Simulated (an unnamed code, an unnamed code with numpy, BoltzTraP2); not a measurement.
# Band extrema and thermoelectric coefficients of AgRhO2, part 2 of 2

How do electrons and holes move in AgRhO2? Find the band edges, their curvature and the transport coefficients against doping.

unnamed code; DFT LDA, scalar-relativistic, plane waves, PAW.

So far. Step 6 (Band mesh and path): On this path the gap is indirect, 0.56 eV, with the valence top between S2 and F and the conduction bottom between F and Γ. The least direct gap is 0.90 eV. Step 9 (Effective masses): The refined gap is 0.450 eV, 24 meV under the value on the ground-state mesh, which misses an extremum.

### 10. Transport from the interpolated bands

The bands are interpolated by star functions and summed on a fine mesh. With rigid bands and one relaxation time τ, the Seebeck coefficient is free of τ and the conductivities scale with it.

This step: DFT LDA, scalar-relativistic, plane waves, PAW (unnamed code with numpy post-processing).

This step gave:

- hole density-of-states mass at 300 K: 7.23 m_e, all valleys
- electron density-of-states mass at 300 K: 1.59 m_e, all valleys; rough where light
- gap used: 0.4502 eV

Rigid bands, constant relaxation time; rows that the mesh does not resolve are left out; y agrees with x. Transport, by row, the first 40 of 48 rows:

```tsv
T (K)	doping (cm^-3, + holes)	mu - E_VBM (eV)	S x (uV/K)	S z (uV/K)	sigma/tau x (1/(Ω m s))	sigma/tau z (1/(Ω m s))	kappa_e/tau x (W/(m K s))	kappa_e/tau z (W/(m K s))	S² sigma/tau x (W/(m K² s))	S² sigma/tau z (W/(m K² s))	R_H, B along z (cm³/C)	Lorenz number (1e-8 V²/K²)	conductivity mass (m_e)	minority/majority carriers	mean S with tau ~ 1/DOS (uV/K)
300	-1.00e21	0.6626	-49.2	-47.8	5.12e19	5.95e19	3.58e14	4.15e14	1.24e11	1.36e11	-0.00545	2.33	0.522	3.60e-12	-25.6
300	-3.00e20	0.5444	-99.9	-98.4	1.66e19	1.97e19	1.07e14	1.26e14	1.66e11	1.91e11	-0.0179	2.13	0.479	1.20e-9	-66.5
300	-1.00e20	0.4851	-170.7	-169.1	5.68e18	6.82e18	3.37e13	4.01e13	1.66e11	1.95e11	-0.0533	1.97	0.465	3.50e-8	-129.6
300	-3.00e19	0.4422	-264.2	-262.7	1.72e18	2.08e18	9.76e12	1.16e13	1.20e11	1.43e11	-0.177	1.88	0.459	6.10e-7	-218.3
300	-1.00e19	0.4103	-355.7	-354.3	5.76e17	6.95e17	3.22e12	3.83e12	7.29e10	8.73e10	-0.529	1.85	0.457	6.20e-6	-307.9
300	-3.00e18	0.3779	-458.3	-456.9	1.73e17	2.09e17	9.64e11	1.15e12	3.64e10	4.36e10	-1.76	1.85	0.457	7.30e-5	-409.9
300	-1.00e18	0.3492	-552.2	-551.1	5.78e16	6.97e16	3.33e11	3.86e11	1.76e10	2.12e10	-5.28	1.89	0.457	6.60e-4	-503.9
300	-1.00e17	0.291	-709.5	-733.8	6.26e15	7.45e15	1.61e11	8.55e10	3.15e9	4.01e9	-47.5	6.8	-	0.059	-693.4
300	1.00e17	0.218	614.6	185.2	2.39e15	1.12e15	3.42e11	3.06e11	9.03e8	38400000	19.2	56	-	0.059	-289.2
300	1.00e18	0.16	705.4	735	1.91e16	6.45e15	1.30e11	1.04e11	9.51e9	3.48e9	5.65	2.72	1.89	6.70e-4	652.4
300	3.00e18	0.1315	614.1	652.8	5.72e16	1.92e16	2.81e11	1.73e11	2.16e10	8.19e9	1.9	1.83	1.9	7.40e-5	589.9
300	1.00e19	0.1002	510.9	550.7	1.90e17	6.40e16	8.94e11	5.24e11	4.97e10	1.94e10	0.571	1.73	1.9	6.60e-6	489.9
300	3.00e19	0.0714	416.4	456.8	5.70e17	1.92e17	2.68e12	1.57e12	9.89e10	4.01e10	0.19	1.73	1.9	7.20e-7	395.8
300	1.00e20	0.0386	313.3	355.3	1.89e18	6.43e17	9.04e12	5.31e12	1.86e11	8.12e10	0.057	1.76	1.91	6.10e-8	292.7
300	3.00e20	0.0052	220.7	267.6	5.59e18	1.95e18	2.81e13	1.67e13	2.72e11	1.40e11	0.019	1.85	1.93	5.60e-9	199.8
300	1.00e21	-0.0438	127.1	191.1	1.76e19	7.12e18	1.02e14	6.31e13	2.85e11	2.60e11	0.00572	2.1	2	2.50e-10	103
600	-1.00e21	0.6506	-94.6	-91.8	4.99e19	5.77e19	6.45e14	7.36e14	4.46e11	4.86e11	-0.00546	2.14	0.537	4.00e-6	-54.2
600	-3.00e20	0.5205	-169.1	-166.6	1.60e19	1.88e19	1.90e14	2.19e14	4.57e11	5.22e11	-0.0181	1.96	0.5	1.70e-4	-122.7
600	-1.00e20	0.4417	-252.4	-250.4	5.46e18	6.46e18	6.47e13	7.35e13	3.48e11	4.05e11	-0.0537	1.95	0.488	0.0023	-203.4
600	-3.00e19	0.3728	-341.1	-343.5	1.71e18	2.02e18	3.03e13	2.91e13	1.99e11	2.38e11	-0.171	2.75	0.481	0.028	-298.4
600	-1.00e19	0.323	-368.2	-395.4	7.13e17	8.23e17	3.62e13	2.72e13	9.66e10	1.29e11	-0.386	7.39	-	0.19	-370
600	-3.00e18	0.2935	-307.7	-383	4.53e17	4.97e17	5.00e13	3.61e13	4.29e10	7.29e10	-0.525	16.2	-	0.57	-402.8
600	-1.00e18	0.2839	-263.2	-362.3	4.02e17	4.28e17	5.52e13	4.04e13	2.79e10	5.61e10	-0.541	20.4	-	0.83	-408.9
600	-1.00e17	0.2795	-237.9	-348.9	3.84e17	4.01e17	5.75e13	4.26e13	2.17e10	4.88e10	-0.538	22.5	-	0.98	-410.5
600	1.00e17	0.2786	-231.8	-345.5	3.80e17	3.95e17	5.80e13	4.30e13	2.04e10	4.72e10	-0.537	23	-	0.98	-410.7
600	1.00e18	0.2742	-202.8	-328.7	3.64e17	3.72e17	6.02e13	4.53e13	1.50e10	4.02e10	-0.526	25.1	-	0.83	-411.2
600	3.00e18	0.2646	-129.6	-281.3	3.39e17	3.30e17	6.41e13	5.01e13	5.70e9	2.61e10	-0.475	29.5	-	0.57	-408
600	1.00e19	0.2357	133.6	-47.6	3.32e17	2.66e17	6.54e13	6.09e13	5.92e9	6.02e8	-0.167	34.4	-	0.19	-346
600	3.00e19	0.1877	392.6	356.5	5.62e17	3.47e17	4.21e13	4.85e13	8.66e10	4.41e10	0.106	15	1.78	0.03	-11.8
600	1.00e20	0.1257	384.7	443.6	1.67e18	9.55e17	2.87e13	2.76e13	2.47e11	1.88e11	0.0545	3.3	1.98	0.0028	289.7
600	3.00e20	0.0654	301.3	370.7	4.90e18	2.87e18	5.35e13	3.99e13	4.45e11	3.95e11	0.019	1.93	2	2.90e-4	263.8
600	1.00e21	-0.0094	204.6	271	1.57e19	1.03e19	1.69e14	1.19e14	6.59e11	7.58e11	0.00569	1.82	2.02	2.00e-5	173.9
900	-1.00e21	0.6291	-132.6	-128.8	4.81e19	5.51e19	8.88e14	9.88e14	8.46e11	9.14e11	-0.00547	2.03	0.559	6.30e-4	-81.9
900	-3.00e20	0.4822	-213	-210.6	1.55e19	1.80e19	3.14e14	3.40e14	7.05e11	8.00e11	-0.0178	2.19	0.524	0.014	-162.2
900	-1.00e20	0.3896	-265.3	-271.2	6.09e18	7.04e18	2.47e14	2.37e14	4.29e11	5.17e11	-0.0442	4.23	-	0.12	-236.1
900	-3.00e19	0.3332	-242.2	-270	3.46e18	3.88e18	3.26e14	2.99e14	2.03e11	2.83e11	-0.0689	9.77	-	0.49	-279.8
900	-1.00e19	0.3142	-207.9	-248.6	2.95e18	3.24e18	3.67e14	3.39e14	1.28e11	2.00e11	-0.0735	13	-	0.79	-290.5
900	-3.00e18	0.3075	-191.3	-237	2.81e18	3.05e18	3.82e14	3.54e14	1.03e11	1.71e11	-0.0739	14.3	-	0.93	-293.3
900	-1.00e18	0.3055	-186.1	-233.3	2.77e18	3.00e18	3.86e14	3.59e14	9.60e10	1.63e11	-0.0739	14.7	-	0.98	-294
900	-1.00e17	0.3047	-183.7	-231.5	2.76e18	2.98e18	3.88e14	3.61e14	9.30e10	1.60e11	-0.0738	14.9	-	1	-294.3
```

Mean of the diagonal. Table of Seebeck coefficient by p-type doping:

```tsv
p-type doping (cm^-3)	300 K (μV/K)	600 K (μV/K)	900 K (μV/K)
1.0e17	472	-270	-199
1.0e18	715	-245	-197
3.0e18	627	-180	-192
1.0e19	524	73.2	-172
3.0e19	430	380	-107
1.0e20	327	404	126
3.0e20	236	324	302
1.0e21	148	227	262
```

The density of states by energy, zero at the valence-band maximum; read off at these points:

```tsv
energy (eV)	density of states (states/eV/cell)
-1.50	2.41
-1.40	3.45
-1.30	3.66
-1.20	3.88
-1.10	3.99
-1.08	4
-1.00	3.31
-0.90	2.97
-0.80	4.81
-0.72	8.34
-0.70	7.74
-0.60	3.28
-0.50	5.66
-0.44	7.31
-0.40	6.32
-0.30	2.90
-0.20	2.10
-0.10	1.24
0.00	0.361
0.10	0
0.20	0
0.30	0
0.40	0
0.50	0.151
0.60	0.276
0.70	0.406
0.80	0.547
0.90	0.686
1.00	0.947
1.10	1.08
1.20	1.14
1.30	1.25
1.40	1.38
1.50	1.40
1.60	1.72
1.64	2.05
1.70	1.87
1.80	1.45
1.90	1.13
```

The hot, lightly doped rows show conduction by both carriers. Its onset is set by the gap, which a semilocal level does not get right.

Settings: bands on 18×18×18 points, 3230 star functions (5 a point), sums on 120×120×120; no shift of the gap.

The thermal density-of-states mass of electrons, 1.6 mₑ, agrees with 1.5 mₑ from the curvature and the valley count.

### 11. The same bands in BoltzTraP2

BoltzTraP2 reads the same dense bands, as an independent check.

This step: DFT LDA, scalar-relativistic, plane waves, PAW; rigid bands, constant relaxation time (BoltzTraP2 26.3.1).

Started as:

```bash
$ btp2 -vv -n 2 interpolate -m 8 -e -0.1 -E 0.1 boltztrap.boltztrap
$ btp2 -vv -n 2 integrate interpolation.bt2 250:800:250
```

Wall time 9.2 s (2 threads of Intel Xeon Platinum 8375C at 2.90GHz (Ice Lake), shared host); peak memory 2.1 GiB.

Resolved: 1.6 or more steps of the interpolation mesh to the thermal or Fermi wavevector, and some 400 points in the thermal shell; interpolated between the rows of .condtens and .halltens to the stated doping; y agrees with x. Transport, by row:

```tsv
T (K)	doping (cm^-3, + holes)	mu - E_VBM (eV)	S x (uV/K)	S z (uV/K)	sigma/tau x (1/(Ω m s))	sigma/tau z (1/(Ω m s))	kappa_e/tau x (W/(m K s))	kappa_e/tau z (W/(m K s))	R_H xyz, B along z (cm³/C)	resolved by the mesh
250	-1.00e21	0.6638	-40.2	-39.6	5.08e19	5.96e19	3.07e14	3.51e14	-0.0055	yes
250	-3.00e20	0.5468	-85.1	-85.4	1.68e19	1.98e19	9.07e13	1.08e14	-0.0178	yes
250	-1.00e20	0.4898	-151.3	-150	5.71e18	6.79e18	2.87e13	3.47e13	-0.0532	no
250	-3.00e19	0.4505	-242.9	-238.6	1.71e18	2.07e18	8.19e12	1.01e13	-0.179	no
250	-1.00e19	0.4229	-333.7	-328.3	5.69e17	6.96e17	2.68e12	3.31e12	-0.541	no
250	-1.00e18	0.3714	-530.2	-524.5	5.68e16	6.98e16	2.66e11	3.28e11	-5.43	no
250	1.00e18	0.129	689.6	712.8	1.94e16	6.12e15	7.54e10	3.74e10	5.73	yes
250	1.00e19	0.0791	491.4	515.2	1.94e17	6.12e16	7.52e11	3.71e11	0.573	yes
250	3.00e19	0.0549	396.9	421.2	5.81e17	1.84e17	2.27e12	1.12e12	0.191	yes
250	1.00e20	0.0271	294	319.9	1.92e18	6.12e17	7.67e12	3.83e12	0.0573	yes
250	3.00e20	-0.0018	201.9	232.5	5.69e18	1.85e18	2.39e13	1.23e13	0.0191	yes
250	1.00e21	-0.0473	110	161	1.80e19	6.57e18	8.82e13	5.04e13	0.0057	yes
500	-1.00e21	0.6556	-80.4	-77.8	5.03e19	5.83e19	5.57e14	6.39e14	-0.00546	yes
500	-3.00e20	0.5304	-148.8	-147.2	1.62e19	1.91e19	1.63e14	1.89e14	-0.018	yes
500	-1.00e20	0.4586	-230.5	-228.9	5.52e18	6.54e18	5.27e13	6.15e13	-0.0538	yes
500	-3.00e19	0.3977	-328	-326.5	1.67e18	1.99e18	1.68e13	1.90e13	-0.178	yes
500	-1.00e19	0.3488	-409.1	-413.1	5.77e17	6.85e17	9.43e12	8.47e12	-0.513	yes
500	-1.00e18	0.2839	-357.1	-456.3	1.53e17	1.66e17	1.71e13	1.07e13	-1.58	no
500	1.00e18	0.2583	-136.5	-346.7	1.12e17	1.05e17	2.25e13	1.56e13	-1.4	no
500	1.00e19	0.1936	459.5	388	1.94e17	1.05e17	1.40e13	1.58e13	0.34	yes
500	3.00e19	0.147	461.7	512.4	5.25e17	2.57e17	8.95e12	9.03e12	0.181	yes
500	1.00e20	0.0939	371.5	442.3	1.72e18	8.40e17	1.57e13	1.18e13	0.0573	yes
500	3.00e20	0.0425	279.8	352.8	5.09e18	2.58e18	4.40e13	3.06e13	0.0192	yes
500	1.00e21	-0.0232	183.4	255.2	1.63e19	9.47e18	1.49e14	1.02e14	0.00573	yes
750	-1.00e21	0.6411	-114.7	-111.3	4.90e19	5.64e19	7.69e14	8.68e14	-0.00547	yes
750	-3.00e20	0.5027	-194.3	-191.7	1.57e19	1.83e19	2.36e14	2.65e14	-0.0181	yes
750	-1.00e20	0.4139	-272.2	-272.5	5.49e18	6.43e18	1.09e14	1.12e14	-0.0519	yes
750	-3.00e19	0.3432	-304.8	-324.3	2.16e18	2.47e18	1.18e14	1.01e14	-0.124	yes
750	-1.00e19	0.3106	-262.7	-310.6	1.46e18	1.62e18	1.52e14	1.27e14	-0.162	no
750	-1.00e18	0.2934	-209.3	-279.3	1.24e18	1.32e18	1.74e14	1.48e14	-0.168	no
750	1.00e18	0.2862	-178.8	-258.7	1.17e18	1.23e18	1.82e14	1.57e14	-0.164	no
750	1.00e19	0.2726	-110.7	-208.1	1.08e18	1.08e18	1.95e14	1.74e14	-0.148	yes
750	3.00e19	0.2412	80.5	-30.2	1.04e18	9.20e17	2.02e14	2.01e14	-0.0687	yes
750	1.00e20	0.1762	327.7	322.2	1.76e18	1.27e18	1.32e14	1.53e14	0.0298	yes
750	3.00e20	0.1039	318.5	370.6	4.67e18	3.25e18	9.68e13	9.38e13	0.0177	yes
750	1.00e21	0.0154	230.2	285.8	1.49e19	1.12e19	1.97e14	1.51e14	0.00559	yes
```

### 12. Transport again, with the gap or the interpolation changed

Another number of star functions tests whether the interpolation has settled.

This step: DFT LDA, scalar-relativistic, plane waves, PAW (unnamed code with numpy post-processing).

This step gave:

* electron density-of-states mass at 300 K: 1.55 m_e, all valleys; rough where light

Mean of the diagonal. The Seebeck coefficient by n-type doping:

```tsv
n-type doping (cm^-3)	300 K (μV/K)	600 K (μV/K)	900 K (μV/K)
1.0e17	-715	-275	-200
1.0e18	-548	-297	-202
3.0e18	-454	-333	-207
1.0e19	-351	-377	-222
3.0e19	-260	-340	-252
1.0e20	-	-250	-267
3.0e20	-98.3	-167	-212
1.0e21	-48.7	-93.8	-131
```

Mean of the diagonal. Table of Seebeck coefficient by p-type doping:

```tsv
p-type doping (cm^-3)	300 K (μV/K)	600 K (μV/K)	900 K (μV/K)
1.0e17	474	-270	-199
1.0e18	714	-245	-197
3.0e18	626	-180	-192
1.0e19	523	76.4	-172
3.0e19	429	382	-106
1.0e20	326	404	128
3.0e20	236	324	303
1.0e21	148	227	262
```

The hot, lightly doped rows show conduction by both carriers. Its onset is set by the gap, which a semilocal level does not get right.

Settings: bands on 18×18×18 points, 673 star functions (1 a point), sums on 72×72×72; no shift of the gap.

For p-type 1e18 cm⁻³ at 900 K the Seebeck coefficient goes from -197 to -197 µV/K.

### 13. A request that does not fit

In this try the input is made faulty on purpose, to show what that does.

An input tried on the way.

This step: DFT LDA, scalar-relativistic, plane waves, PAW (unnamed code).

Input file input.yaml:

```yaml
crystal:
  lattice:
    - [1.5121814124, 0.8730583455, 6.1139531928]
    - [-1.5121814124, 0.8730583455, 6.1139531928]
    - [0.0, -1.746116691, 6.1139531928]
  atoms:
    - { symbol: Ag, position: [1.0, 0.0, 0.0] }
    - { symbol: Rh, position: [0.5, 0.5, 0.5] }
    - { symbol: O, position: [0.8874978778, 0.8874978778, 0.8874978778] }
    - { symbol: O, position: [0.1125021222, 0.1125021222, 0.1125021222] }
kpoints:
  mp_grid: { grid: [16, 16, 16] }
hamiltonian:
  xc: lda
scf:
  occupations: { method: fixed }
output:
  forces: true
  stress: true
  eigenvalues: true
phonons:
  method: dfpt
  qmesh: [2, 2, 2]
  carrier_mobility: {}
```

Started as:

```bash
$ dft run input.yaml --threads 2 --pin off --max-ram 5120MiB --backend cpu --events-out ev --progress --plain --runs-dir out
```

Elapsed: 0.02 s, on 2 threads; peak memory 0.044 GiB.

The input was rejected at the start.

The program's message: “Error: invalid value for `phonons.carrier_mobility`: set with method: dfpt — the carriers' mobility is built on the displaced supercells of the finite-displacement method alone, not yet on the respons …”

The fault put into the input: carrier mobility asked with linear response; it is built on displaced supercells, so the method must be fd.

### 14. Another input tried

Edit input.yaml of step 13 so:

```diff
@@ -22,3 +22,2 @@
   method: dfpt
-  qmesh: [2, 2, 2]
-  carrier_mobility: {}
+  electron_phonon_deformation_potentials: {}
```

Wall time 0.02 s (2 threads); peak memory 0.03 GiB.

The input was rejected at the start.

The program's message: “Error: YAML parse error: error: line 23 column 43: missing field `window_half_width`
  --> <input>:23:43
   |
21 | phonons:
22 |   method: dfpt
23 |   electron_phonon_deformation_potentials: {}
   | …”

The fault put into the input: the export lacks its energy window, which has no default.

### 15. Outcome

```yaml
gap: 0.450 eV, indirect
valence_band_maximum: k = (0, 0.36, 0.64)
conduction_band_minimum: k = (0.09, 0.41, 0.41)
electron_masses_m: 0.284, 0.479, 0.736
electron_valleys: 6
hole_masses_m: 1.27, 1.43, 8.09
hole_valleys: 6
seebeck_coefficient_at_300_k_n_type_1e19_cm_minus3_x_y_z: -356, -356, -354 µV/K
seebeck_coefficient_at_300_k_p_type_1e19_cm_minus3_x_y_z: 511, 511, 551 µV/K
```

What this shows: AgRhO2 has an indirect gap of 0.45 eV at this level, from k = (0, 0.36, 0.64) to k = (0.09, 0.41, 0.41), with conductivity masses of 0.43 mₑ (from the curvature) for electrons and 1.9 mₑ for holes. The conduction valley is anisotropic: its heaviest mass is 2.6 times its lightest. At 1e20 cm⁻³ and 300 K the power factor over τ is larger for electrons, by a factor of 1.2; equal relaxation times are assumed, which favours heavy bands. At low doping and high temperature, carriers excited across this gap cut the Seebeck coefficient and raise the Lorenz number. Semilocal functionals usually give gaps that are too small, and light masses that are too light along with them. Spin–orbit coupling is left out, which can shift and split bands of the heavier elements. Heavy hole masses rest on level differences of a few meV, which the changing plane-wave count disturbs at this cutoff; they can be off by a quarter.

[Launcher and loader lines and one remark on files are left out of these logs.]

[Logs are printed without paths, hosts, clocks, repeated set-up lines and the standing remarks that a program may print on its own settings, such as how far it seeks lower states.]

[Hosts, paths, dates, database ids (printed as entryN), source tags and the programs' standing remarks are cut or masked in the printed files.]
